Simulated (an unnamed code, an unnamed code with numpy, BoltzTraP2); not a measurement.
# Carriers in Cu2O (Cuprite), part 3 of 3

Wanted: the gap, valleys, effective masses and constant-relaxation-time transport of Cu2O (Cuprite).

unnamed code; DFT PBEsol, scalar-relativistic, plane waves, PAW.

So far, gap on the ground-state mesh (eV): step 2 (a first look on a coarse mesh) 0.498; step 5 (k-mesh 8×8×8, smearing width 0.01 eV, other band count) 0.498. Also hole density-of-states mass at 300 K (m_e): step 6 (Boltzmann transport at constant relaxation time) 3.73.

The database entry behind the starting cell differs from later determinations by our own check (0.1 to 0.3 % short, probably kX units), so it need not match the best structure at ambient conditions.

### 7. BoltzTraP2

BoltzTraP2 reads the same dense bands, as an independent check.

This step: DFT PBEsol, scalar-relativistic, plane waves, PAW; rigid bands, constant relaxation time (BoltzTraP2 26.3.1).

Launch:

```
$ btp2 -vv -n 4 interpolate -m 10 -e -0.1 -E 0.1 boltztrap.boltztrap
$ btp2 -vv -n 4 integrate interpolation.bt2 200:900:200
```

Numbers of over 12 decimals in the logs are rounded to 6 here.

What it wrote:

```text
[... loader messages cut ...]
INFO    │ successfully loaded a VASP calculation
INFO    │ Fermi energy: 0.407033
INFO    │ Number of independent second-order linear response tensors: 1
INFO    │ Nvalence (before BANDANA) = 88.0
INFO    │ BANDANA output
INFO    │ 27 0.290763 0.309077 True
INFO    │ 28 0.290763 0.313249 True
INFO    │ 29 0.290763 0.314611 True
INFO    │ 30 0.312724 0.324104 True
INFO    │ 31 0.312724 0.324829 True
INFO    │ 32 0.315731 0.328075 True
INFO    │ 33 0.317244 0.329428 True
INFO    │ 34 0.323078 0.331175 True
INFO    │ 35 0.323078 0.334434 True
INFO    │ 36 0.328085 0.335693 True
INFO    │ 37 0.328096 0.337743 True
INFO    │ 38 0.333937 0.343780 True
INFO    │ 39 0.336558 0.347066 True
INFO    │ 40 0.336668 0.363496 True
INFO    │ 41 0.346324 0.397875 True
INFO    │ 42 0.365774 0.397875 True
INFO    │ 43 0.369914 0.397875 True
INFO    │ 44 0.416182 0.485514 True
INFO    │ 45 0.440039 0.516669 True
INFO    │ 46 0.440039 0.550773 True
INFO    │ Nvalence (after BANDANA chops off low and high lying bands) = 34.0
INFO    │ there are 84 irreducible k points in the input
INFO    │ 840 irreducible k points have been requested
INFO    │ 48 unique rotations
INFO    │ 40320 total k points in the sphere
INFO    │ 1072 irreducible k points have been generated
INFO    │ the interpolation took 0.112 s
INFO    │ about to save the results to <dir>
INFO    │ saving the results took 0.0983 s
INFO    │ successfully loaded a BT2 calculation
INFO    │ Fermi energy: 0.407033
INFO    │ sucessfully loaded interpolation.bt2
INFO    │ rebuilding the bands took 0.554 s
INFO    │ computing the DOS took 0.662 s
INFO    │ smoothing the DOS took 0.000683 s
INFO    │ Temperatures: [200. 400. 600. 800.]
INFO    │ Fermi level from DFT: 0.407033
INFO    │ Refined Fermi level: 0.407072
INFO    │ Intrinsic chemical potential for each T: [0.40707226 0.40707226 0.40707226 0.40972537]
INFO    │ Chemical potentials: [0.31401345 0.31432998 0.3146465  0.31496303 0.31527956 0.31559608
INFO    │  ...
INFO
```

Wall time 5 s (4 threads of Arm Neoverse V2, shared host); peak memory 0.65 GiB; 6.6 s of CPU time.

Resolved: 1.6 or more steps of the interpolation mesh to the thermal or Fermi wavevector, and some 400 points in the thermal shell; interpolated between the rows of .condtens and .halltens to the stated doping; x, y and z agree. Transport, by row, the first 40 of 48 rows:

```
T (K)  doping (cm^-3, + holes)  mu - E_VBM (eV)  S x (uV/K)  sigma/tau x (1/(Ω m s))  kappa_e/tau x (W/(m K s))  R_H xyz, B along z (cm³/C)  resolved by the mesh
  200                 -1.00e21           0.8709       -21.3                  2.73e19                    1.31e14                    -0.00621                   yes
  200                 -3.00e20            0.669         -42                  8.86e18                    4.12e13                     -0.0206                   yes
  200                 -1.00e20           0.5776       -82.3                  2.96e18                    1.32e13                      -0.063                    no
  200                 -3.00e19           0.5272      -157.5                  9.11e17                    3.50e12                      -0.204                    no
  200                 -1.00e19           0.4991      -244.7                  2.99e17                    1.11e12                      -0.619                   yes
  200                 -1.00e18           0.4549      -438.3                  2.94e16                    1.09e11                       -6.29                   yes
  200                  1.00e18           0.0802       595.9                  1.83e16                    6.85e10                        12.8                   yes
  200                  1.00e19           0.0399       398.5                  1.82e17                    6.89e11                        1.29                   yes
  200                  3.00e19           0.0196         306                  5.45e17                    2.08e12                       0.436                   yes
  200                  1.00e20           -0.006       209.6                  1.80e18                    7.10e12                       0.135                   yes
  200                  3.00e20          -0.0379       132.4                  5.31e18                    2.20e13                      0.0452                   yes
  200                  1.00e21          -0.0968        73.2                  1.68e19                    7.77e13                      0.0112                   yes
  400                 -1.00e21           0.8682       -39.1                  2.72e19                    2.59e14                    -0.00624                   yes
  400                 -3.00e20           0.6637         -79                  8.72e18                    7.68e13                     -0.0208                   yes
  400                 -1.00e20           0.5665      -144.3                  2.96e18                    2.39e13                     -0.0625                   yes
  400                 -3.00e19           0.5023      -235.2                  8.95e17                    6.75e12                      -0.207                   yes
  400                 -1.00e19           0.4577      -326.2                  2.98e17                    2.20e12                      -0.622                   yes
  400                 -1.00e18           0.3754      -517.5                  3.01e16                    3.19e11                       -6.13                   yes
  400                  1.00e18           0.1939       675.9                  1.76e16                    3.04e11                        12.1                   yes
  400                  1.00e19           0.1143       493.4                  1.74e17                    1.31e12                        1.25                   yes
  400                  3.00e19           0.0755       399.6                  5.21e17                    3.90e12                       0.417                   yes
  400                  1.00e20           0.0308       298.5                  1.73e18                    1.30e13                       0.125                   yes
  400                  3.00e20          -0.0159       210.7                  5.12e18                    3.96e13                      0.0405                   yes
  400                  1.00e21          -0.0858       126.5                  1.65e19                    1.34e14                      0.0108                   yes
  600                 -1.00e21           0.8639       -57.8                  2.71e19                    3.78e14                    -0.00624                   yes
  600                 -3.00e20           0.6542      -112.6                  8.61e18                    1.09e14                     -0.0208                   yes
  600                 -1.00e20           0.5469        -188                  2.93e18                    3.43e13                     -0.0624                   yes
  600                 -3.00e19            0.466      -282.6                  8.87e17                    1.09e13                      -0.207                   yes
  600                 -1.00e19           0.4046      -360.9                  3.05e17                    6.57e12                       -0.59                   yes
  600                 -1.00e18             0.32      -231.2                  7.90e16                    1.37e13                       -1.27                   yes
  600                  1.00e18           0.2854        84.3                  6.60e16                    1.62e13                       0.167                   yes
  600                  1.00e19           0.2029       500.2                  1.75e17                    7.70e12                           1                   yes
  600                  3.00e19           0.1464       448.6                  4.98e17                    7.33e12                       0.377                   yes
  600                  1.00e20           0.0818       351.4                  1.64e18                    1.82e13                       0.114                   yes
  600                  3.00e20           0.0182       260.8                  4.88e18                    5.30e13                      0.0371                   yes
  600                  1.00e21          -0.0663       168.2                  1.57e19                    1.76e14                      0.0102                   yes
  800                 -1.00e21           0.8575         -76                  2.70e19                    4.90e14                    -0.00626                   yes
  800                 -3.00e20           0.6404        -141                  8.52e18                    1.41e14                     -0.0208                   yes
  800                 -1.00e20           0.5207      -219.1                  2.91e18                    5.09e13                     -0.0618                   yes
  800                 -3.00e19           0.4254      -285.8                  9.51e17                    3.73e13                      -0.181                   yes
```

Where its mesh resolves the carriers it lies within 2 µV/K of the own sums, in the mean over directions.

### 8. Transport again, with the gap or the interpolation changed

A gap that is too small overstates the minority carriers when hot, so the conduction bands are shifted up rigidly.

This step: DFT PBEsol, scalar-relativistic, plane waves, PAW (unnamed code with numpy post-processing).

Numbers from this step:

```
gap used : 2 eV
```

Mean of the diagonal. Seebeck coefficient against n-type doping:

| n-type doping (cm^-3) | 300 K (μV/K) | 600 K (μV/K) | 900 K (μV/K) |
| --- | --- | --- | --- |
| 1.0e17 | -686 | -773 | -825 |
| 1.0e18 | -487 | -574 | -627 |
| 3.0e18 | -393 | -480 | -532 |
| 1.0e19 | -292 | -377 | -429 |
| 3.0e19 | -203 | -284 | -336 |
| 1.0e20 | -116 | -188 | -236 |
| 3.0e20 | -60.6 | -113 | -154 |
| 1.0e21 | -29.2 | -57.7 | -84.7 |

Mean of the diagonal. Table of Seebeck coefficient by p-type doping:

```
p-type doping (cm^-3)  300 K (μV/K)  600 K (μV/K)  900 K (μV/K)
               1.0e17           851           945           998
               1.0e18           653           747           800
               3.0e18           558           652           706
               1.0e19           455           548           602
               3.0e19           361           454           507
               1.0e20           261           352           404
               3.0e20           177           260           311
               1.0e21           100           168           214
```

Settings: bands on 12×12×12 points, 599 star functions (5 a point), sums on 77×77×77; conduction bands shifted by 1.50 eV, to a gap of 2.00 eV (a typed value near the measured gaps).

For p-type 1e18 cm⁻³ at 900 K the Seebeck coefficient goes from -58 to 800 µV/K.

### 9. Summary of results

* gap: 0.498 eV, direct
* valence-band maximum: Γ
* conduction-band minimum: Γ
* electron masses (mₑ): 0.94, 0.94, 0.94
* hole masses along [100], from the top branch down (mₑ): 3.27, 3.27, 0.13
* hole masses along [111], from the top branch down (mₑ): 3.04, 0.25, 0.25
* Seebeck coefficient at 300 K, n-type 1e19 cm⁻³ (x, y, z): -292, -292, -292 µV/K
* Seebeck coefficient at 300 K, p-type 1e19 cm⁻³ (x, y, z): 455, 455, 455 µV/K

Cu2O (Cuprite) has a direct gap of 0.50 eV at this level, from Γ to Γ, with conductivity masses of 0.94 mₑ (from the curvature) for electrons and 1.6 mₑ (thermal average) for holes. The conduction valley is nearly isotropic. The valence top is 3-fold degenerate, so holes have several branches whose masses depend on direction. At 1e20 cm⁻³ and 300 K the power factor over τ is larger for holes, by a factor of 3.0; equal relaxation times are assumed, which favours heavy bands. At low doping and high temperature, carriers excited across this gap cut the Seebeck coefficient and raise the Lorenz number. BoltzTraP2 and the finer own interpolation differ by 0 µV/K in the median over 12 shared points, 2 at most. Between 1e17 and 1e18 cm⁻³ the Seebeck coefficient of holes falls by 192 µV/K, the (k/e) ln 10 = 198 µV/K a decade of a non-degenerate gas. Semilocal functionals usually give gaps that are too small, and light masses that are too light along with them. The cell is held at the given size, where this functional leaves a pressure of -3.3 GPa; gaps, masses and elastic constants belong to that cell. Without spin–orbit coupling the valence top is threefold; the coupling would split off one band and change the heavy-hole masses. Heavy hole masses rest on level differences of a few meV, which the changing plane-wave count disturbs at this cutoff; they can be off by a quarter.

Calculation against experiment:

| quantity | measured | PBEsol |
| --- | --- | --- |
| band gap (direct gap) (eV) | 2.17 | 0.50 (-1.67 eV) |
| effective mass (band mass at the minimum) (m_e) | 0.985 | 0.94 (-4.6 %) |

Measured values from arxiv:2103.03167 (2021) and arxiv:1705.09521 (2017).

Verdict: The band gap is off by -1.67 eV: a clear miss. Local and semilocal functionals usually give gaps below the measured ones. Zero-point and thermal motion shift the measured gap. The effective mass is off by -4.6 %: good agreement.

[Launcher and loader lines and one remark on files are left out of these logs.]

[Logs are printed without paths, hosts, clocks, repeated set-up lines and the standing remarks that a program may print on its own settings, such as how far it seeks lower states.]

[Hosts, paths, dates, database ids (printed as entryN), source tags and the programs' standing remarks are cut or masked in the printed files.]
